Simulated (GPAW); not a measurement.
# Cu K-edge XANES of CdCu2GeSe4 (I-42m), part 2 of 2

Aim: the near-edge shape at the Cu K edge of CdCu2GeSe4 (I-42m), and what the core hole does to it.

GPAW 26.7.0; X-ray absorption from dipole matrix elements to empty bands, plane-wave PAW LDA.

So far. Step 5 (Spectrum with XCH, Cu atom 7): Main maxima below 30 eV (height): 5.8 eV (1.45), 12.0 eV (1.46) and 27.4 eV (0.99).  Step 5 (Spectrum with XCH, Cu atom 7): The total-energy difference is 8991.62 eV. One term is added: -29.79 eV, since the hole is spin-paired here and a spin-polarised one costs that much less in the free atom (computed apart). The photon energy is then 8961.83 eV. The tabulated edge of the element is 8979 eV.

**7. Spectrum with XCH, Cu atom 7**

A smaller cell brings the holes closer; here they are 5.7 Å apart.

Changed against the first core-hole run: supercell atoms from 16 to 8; the field's mesh follows (4×4×3 to 5×5×5).

Contents of xas.py:

```python
import numpy as np
from ase import Atoms
from ase.parallel import parprint, paropen
from gpaw import GPAW, PW, FermiDirac, Mixer, MixerDif, setup_paths
from gpaw.test import gen
setup_paths.insert(0, '.')
gen('Cu', name='fch1s', xcname='LDA', corehole=(1, 0, 1), write_xml=True)
from gpaw.mpi import world
world.barrier()

atoms = Atoms('CdSe4GeCu2',
    cell=[[0, -5.7482, 0],
     [-5.7482, 0, 0],
     [2.8741, -2.8741, -5.52665]],
    scaled_positions=[[0, 0, 0],
     [0.5958, 0.4042, 0.2674],
     [0.4042, 0.1368, 0.7326],
     [0.1368, 0.8632, 0.2674],
     [0.8632, 0.5958, 0.7326],
     [0.5, 0.5, 0],
     [0.75, 0.75, 0.5],
     [0.25, 0.25, 0.5]],
    pbc=True)
atoms.calc = calc = GPAW(legacy_gpaw=True, mode=PW(430), xc='LDA', setups={6: 'fch1s'},
    kpts={'size': (5, 5, 5), 'gamma': True}, occupations=FermiDirac(0.1),
    charge=-1, mixer=Mixer(0.1, 5, 50), maxiter=150,
    convergence={'density': 0.0001}, txt='scf.txt')
energy = atoms.get_potential_energy() + calc.get_reference_energy()
ef = calc.get_fermi_level()
out = dict(energy=energy, fermi=ef, forces=atoms.get_forces().tolist())
parprint(f'all-electron energy {energy:.4f} eV, Fermi level {ef:.4f} eV')
ev = np.array([[calc.get_eigenvalues(k, s) for k in range(len(calc.get_ibz_k_points()))] for s in range(calc.get_number_of_spins())])
out['homo'], out['lumo'], out['counts'] = ev[ev < ef].max(), ev[ev > ef].min(), sorted(set((ev < ef).sum((0, 2)).tolist()))
out['filled'] = (ev[:, 0] < ef).sum(1).tolist()

from ase.units import Ha
from gpaw.xas import dipole_matrix_elements
nb = int(calc.get_number_of_electrons() / 2) + 111
top, nb = nb, nb + 8 + nb // 12
nscf = calc.fixed_density(kpts={'size': (5, 5, 5), 'gamma': True}, nbands=nb,
    convergence={'bands': top, 'eigenstates': 1e-5}, maxiter=60, txt='nscf.txt')
cell = atoms.cell.array
ops = [cell.T @ U.T @ np.linalg.inv(cell.T) for U in nscf.wfs.kd.symmetry.op_scc]
E = np.arange(-6, 34, 0.1)
fwhm = np.interp(E, [4, 25], [1.55, 3.5])
Y, X, zero, highest = 0, 0, 1e9, 1e9
for spin in range(nscf.get_number_of_spins()):
    wfs = nscf.wfs
    A = dipole_matrix_elements(wfs.setups[6])
    eps = np.zeros((wfs.kd.nibzkpts, nb))
    d = np.zeros((3, A.shape[1], wfs.kd.nibzkpts, nb), complex)
    for kpt in wfs.kpt_u:
        if kpt.s == spin and 6 in kpt.P_ani:
            eps[kpt.k] = kpt.eps_n * Ha
            d[:, :, kpt.k] = (kpt.weight * wfs.nspins / 2) ** 0.5 * np.inner(A, kpt.P_ani[6])
    world.sum(eps)
    world.sum(d)
    T = np.einsum('amkn,bmkn->abkn', d, d.conj()).real
    T = sum(np.einsum('ai,ijkn,bj->abkn', R, T, R) for R in ops) / len(ops)
    empty = eps > ef
    zero, highest = min(zero, eps[empty].min()), min(highest, eps[:, top - 1].min())
    lines = [(eps, T, empty)] if spin == 0 else lines + [(eps, T, empty)]
for eps, T, empty in lines:
    f = np.einsum('aakn->akn', T).reshape(3, -1)
    x = eps.ravel() - zero
    w = np.interp(x, E, fwhm) / 2.35482
    g = np.exp(-0.5 * ((E[:, None] - x) / w) ** 2) / (w * (2 * np.pi) ** 0.5)
    Y = Y + (f * empty.ravel()) @ g.T
    X = X + (f * ~empty.ravel()) @ g.T
out.update(E=E.round(2).tolist(), xas=Y.tolist(), xes=X.tolist(), zero=zero, valid=highest - zero, nk=len(eps), nb=nb)
for i in range(0, len(E), 10):
    parprint(f'{E[i]:7.2f}', *(f'{v:10.3e}' for v in Y[:, i]))
import json
with paropen('out.json', 'w') as f:
    json.dump(out, f)
```

Run with:

```
> OMP_NUM_THREADS=1 mpirun -n 4 gpaw python xas.py
```

Wall time 2 min (4 MPI ranks of Arm Neoverse V2, shared host); peak memory 0.4 GiB; 8.1 min of CPU time.

```csv
E (eV),first run,this run
-2.0,0.00,0.00
-1.0,0.01,0.01
0.0,0.09,0.10
1.0,0.31,0.34
2.0,0.56,0.55
3.0,0.75,0.77
4.0,1.10,1.13
5.0,1.35,1.37
6.0,1.43,1.37
7.0,1.16,1.12
8.0,1.02,1.03
9.0,0.96,0.95
10.0,1.01,1.02
11.0,1.29,1.34
12.0,1.46,1.44
13.0,1.27,1.25
14.0,1.04,1.03
15.0,0.96,0.95
16.0,0.96,0.95
17.0,0.96,0.95
18.0,0.93,0.94
19.0,0.89,0.90
20.0,0.88,0.87
21.0,0.89,0.87
22.0,0.88,0.88
23.0,0.89,0.90
24.0,0.91,0.92
25.0,0.94,0.94
26.0,0.97,0.96
27.0,0.99,0.97
28.0,0.99,0.98
29.0,0.96,0.97
30.0,0.94,0.95
31.0,0.95,0.94
```

The scaled spectrum changes by 2 % r.m.s. The highest intensity below 24 eV goes from 12.0 eV (1.46) to 11.8 eV (1.44).

The photon energy of the zero moves by +0.06 eV.

**8. Supercell without a hole, the energy reference**

Contents of scf.py:

```python
import numpy as np
from ase import Atoms
from ase.parallel import parprint, paropen
from gpaw import GPAW, PW, FermiDirac, Mixer, MixerDif, setup_paths
from gpaw.test import gen
setup_paths.insert(0, '.')
gen('Cu', name='nch1s', xcname='LDA', corehole=(1, 0, 0), write_xml=True)
from gpaw.mpi import world
world.barrier()

atoms = Atoms('Cd2Se8Ge2Cu4',
    cell=[[-2.8741, 2.8741, 5.52665],
     [2.8741, -2.8741, 5.52665],
     [5.7482, 5.7482, 0]],
    scaled_positions=[[0, 0, 0],
     [0.5, 0.5, 0.5],
     [0.1368, 0.5958, 0],
     [0.6368, 0.0958, 0.5],
     [0.6337, 0.6337, 0.2295],
     [0.1337, 0.1337, 0.7295],
     [0.5958, 0.1368, 0],
     [0.0958, 0.6368, 0.5],
     [0.1337, 0.1337, 0.2705],
     [0.6337, 0.6337, 0.7705],
     [0.5, 0.5, 0],
     [0, 0, 0.5],
     [0.5, 0, 0.25],
     [0, 0.5, 0.75],
     [0, 0.5, 0.25],
     [0.5, 0, 0.75]],
    pbc=True)
atoms.calc = calc = GPAW(legacy_gpaw=True, mode=PW(430), xc='LDA', setups={12: 'nch1s'},
    kpts={'size': (3, 3, 2), 'gamma': True}, occupations=FermiDirac(0.1),
    charge=0, mixer=Mixer(0.1, 5, 50), maxiter=150,
    convergence={'density': 0.0001}, txt='scf.txt')
energy = atoms.get_potential_energy() + calc.get_reference_energy()
ef = calc.get_fermi_level()
out = dict(energy=energy, fermi=ef, forces=atoms.get_forces().tolist())
parprint(f'all-electron energy {energy:.4f} eV, Fermi level {ef:.4f} eV')
ev = np.array([[calc.get_eigenvalues(k, s) for k in range(len(calc.get_ibz_k_points()))] for s in range(calc.get_number_of_spins())])
out['homo'], out['lumo'], out['counts'] = ev[ev < ef].max(), ev[ev > ef].min(), sorted(set((ev < ef).sum((0, 2)).tolist()))
out['filled'] = (ev[:, 0] < ef).sum(1).tolist()
import json
with paropen('out.json', 'w') as f:
    json.dump(out, f)
```

Run with:

```
> OMP_NUM_THREADS=1 mpirun -n 4 gpaw python scf.py
```

The job ended after 50 s (4 MPI ranks; peak memory 0.29 GiB; 3.3 min of CPU time).

Reference energy: -1126119.305 eV with the cores included.

**9. Spectrum with XCH, Cu atom 7**

A test of how far the result depends on this setting.

Changed against the first core-hole run: k-point spacing of the field to 0.6.

xas.py, as its differences from that of step 7:

```diff
@@ -10,17 +10,25 @@
 
-atoms = Atoms('CdSe4GeCu2',
-    cell=[[0, -5.7482, 0],
-     [-5.7482, 0, 0],
-     [2.8741, -2.8741, -5.52665]],
+atoms = Atoms('Cd2Se8Ge2Cu4',
+    cell=[[-2.8741, 2.8741, 5.52665],
+     [2.8741, -2.8741, 5.52665],
+     [5.7482, 5.7482, 0]],
     scaled_positions=[[0, 0, 0],
-     [0.5958, 0.4042, 0.2674],
-     [0.4042, 0.1368, 0.7326],
-     [0.1368, 0.8632, 0.2674],
-     [0.8632, 0.5958, 0.7326],
+     [0.5, 0.5, 0.5],
+     [0.1368, 0.5958, 0],
+     [0.6368, 0.0958, 0.5],
+     [0.6337, 0.6337, 0.2295],
+     [0.1337, 0.1337, 0.7295],
+     [0.5958, 0.1368, 0],
+     [0.0958, 0.6368, 0.5],
+     [0.1337, 0.1337, 0.2705],
+     [0.6337, 0.6337, 0.7705],
      [0.5, 0.5, 0],
-     [0.75, 0.75, 0.5],
-     [0.25, 0.25, 0.5]],
+     [0, 0, 0.5],
+     [0.5, 0, 0.25],
+     [0, 0.5, 0.75],
+     [0, 0.5, 0.25],
+     [0.5, 0, 0.75]],
     pbc=True)
-atoms.calc = calc = GPAW(legacy_gpaw=True, mode=PW(430), xc='LDA', setups={6: 'fch1s'},
-    kpts={'size': (5, 5, 5), 'gamma': True}, occupations=FermiDirac(0.1),
+atoms.calc = calc = GPAW(legacy_gpaw=True, mode=PW(430), xc='LDA', setups={12: 'fch1s'},
+    kpts={'size': (3, 3, 2), 'gamma': True}, occupations=FermiDirac(0.1),
     charge=-1, mixer=Mixer(0.1, 5, 50), maxiter=150,
@@ -37,5 +45,5 @@
 from gpaw.xas import dipole_matrix_elements
-nb = int(calc.get_number_of_electrons() / 2) + 111
+nb = int(calc.get_number_of_electrons() / 2) + 219
 top, nb = nb, nb + 8 + nb // 12
-nscf = calc.fixed_density(kpts={'size': (5, 5, 5), 'gamma': True}, nbands=nb,
+nscf = calc.fixed_density(kpts={'size': (4, 4, 3), 'gamma': True}, nbands=nb,
     convergence={'bands': top, 'eigenstates': 1e-5}, maxiter=60, txt='nscf.txt')
@@ -48,3 +56,3 @@
     wfs = nscf.wfs
-    A = dipole_matrix_elements(wfs.setups[6])
+    A = dipole_matrix_elements(wfs.setups[12])
     eps = np.zeros((wfs.kd.nibzkpts, nb))
@@ -52,5 +60,5 @@
     for kpt in wfs.kpt_u:
-        if kpt.s == spin and 6 in kpt.P_ani:
+        if kpt.s == spin and 12 in kpt.P_ani:
             eps[kpt.k] = kpt.eps_n * Ha
-            d[:, :, kpt.k] = (kpt.weight * wfs.nspins / 2) ** 0.5 * np.inner(A, kpt.P_ani[6])
+            d[:, :, kpt.k] = (kpt.weight * wfs.nspins / 2) ** 0.5 * np.inner(A, kpt.P_ani[12])
     world.sum(eps)
```

Run with:

```
> OMP_NUM_THREADS=1 mpirun -n 4 gpaw python xas.py
```

Wall time 9.7 min (4 MPI ranks); peak memory 0.76 GiB; 39 min of CPU time.

```csv
E (eV),first run,this run
-2.0,0.00,0.00
-1.0,0.01,0.01
0.0,0.09,0.09
1.0,0.31,0.29
2.0,0.56,0.55
3.0,0.75,0.74
4.0,1.10,1.09
5.0,1.35,1.34
6.0,1.43,1.44
7.0,1.16,1.17
8.0,1.02,1.02
9.0,0.96,0.97
10.0,1.01,1.00
11.0,1.29,1.27
12.0,1.46,1.46
13.0,1.27,1.28
14.0,1.04,1.06
15.0,0.96,0.97
16.0,0.96,0.96
17.0,0.96,0.96
18.0,0.93,0.94
19.0,0.89,0.90
20.0,0.88,0.88
21.0,0.89,0.89
22.0,0.88,0.89
23.0,0.89,0.89
24.0,0.91,0.91
25.0,0.94,0.94
26.0,0.97,0.97
27.0,0.99,0.99
28.0,0.99,0.99
29.0,0.96,0.97
30.0,0.94,0.94
31.0,0.95,0.95
32.0,0.97,0.97
```

The scaled spectrum changes by 1 % r.m.s. The highest intensity below 24 eV stays at 12.0 eV.

The photon energy of the zero moves by -0.10 eV.

**10. With and without the hole**

Both curves are counted from their own zero, so only the shift of weight within the empty states shows.

```csv
E (eV),no hole,XCH
-2.0,0.00,0.00
-1.0,0.00,0.01
0.0,0.03,0.09
1.0,0.11,0.31
2.0,0.27,0.56
3.0,0.40,0.75
4.0,0.56,1.10
5.0,0.82,1.35
6.0,1.13,1.43
7.0,1.34,1.16
8.0,1.22,1.02
9.0,1.12,0.96
10.0,1.04,1.01
11.0,1.06,1.29
12.0,1.34,1.46
13.0,1.57,1.27
14.0,1.49,1.04
15.0,1.29,0.96
16.0,1.17,0.96
17.0,1.15,0.96
18.0,1.15,0.93
19.0,1.13,0.89
20.0,1.08,0.88
21.0,1.04,0.89
22.0,1.02,0.88
23.0,1.02,0.89
24.0,1.03,0.91
25.0,1.05,0.94
26.0,1.07,0.97
27.0,1.10,0.99
28.0,1.12,0.99
29.0,1.14,0.96
30.0,1.13,0.94
31.0,1.11,0.95
32.0,1.10,0.97
```

With each curve scaled to its own mean, the area from −2 to 6 eV with the hole is 4.9 against 2.7, and the centre of weight from −1 to 20 eV moves by -1.2 eV: the hole pulls the absorber's empty states down.

**11. Summary of results**

```yaml
absorber_and_edge: Cu K, atom 7 of the ground-state input (counted from 1)
surroundings: 4 Se at 2.41 Å (tetrahedral, site symmetry -4)
highest_intensity_below_24_ev: 12.0 eV above the zero, height 1.46
photon_energy_of_the_zero_with_the_added_terms: 8961.8 eV (raw 8991.6 eV; LDA puts this hole about 18 eV below PBE, itself good to a few eV)
```

What this shows: The Cu K edge of atom 7, with 4 Se at 2.41 Å (tetrahedral, site symmetry -4), has its highest intensity of the first 24 eV at 12.0 eV above the zero, near 8974 eV in photon energy (LDA puts this hole about 18 eV below PBE, itself good to a few eV), 1.5 times the mean level of the first 20 eV (Gaussian full width 1.55 eV up to 4 eV, rising linearly to 3.5 eV at 25 eV). With each curve scaled to its own mean, the area from −2 to 6 eV with the hole is 4.9 against 2.7, and the centre of weight from −1 to 20 eV moves by -1.2 eV: the hole pulls the absorber's empty states down. Changing the supercell atoms from 16 to 8 alters the shape by 2 % r.m.s., so this setting is converged. Changing the k-point spacing of the field to 0.6 alters the shape by 1 % r.m.s., so this setting is converged. At the Cu K edge of atom 7 polarisation matters most near 3.4 eV, where the curves differ by 0.6 on this scale. The script folds with a Gaussian, whereas the core hole's own line is a Lorentzian, so the onset is too steep and the first peak too high. The unit cell's mesh shows no gap over 0.35 eV. That is right for a metallic compound; for a small-gap or correlated insulator it would be the fault of the functional or of the assumed magnetic order, and the hole would be screened too well. The structure is a published determination, not relaxed.

[Logs are printed without paths, hosts, clocks, repeated set-up lines and the standing remarks that a program may print on its own settings, such as how far it seeks lower states.]

[Hosts, paths, dates, database ids (printed as entryN), source tags and the programs' standing remarks are cut or masked in the printed files.]

[Lists of maxima count a maximum above −3 eV only where it reaches 4 % of the highest in the window and stands out from its surroundings by 2 % of it (1.5 % where it reaches 55 %); shoulders and weaker maxima are passed over, and of the rest the first, up to two pre-edge ones and the few strongest are named.]
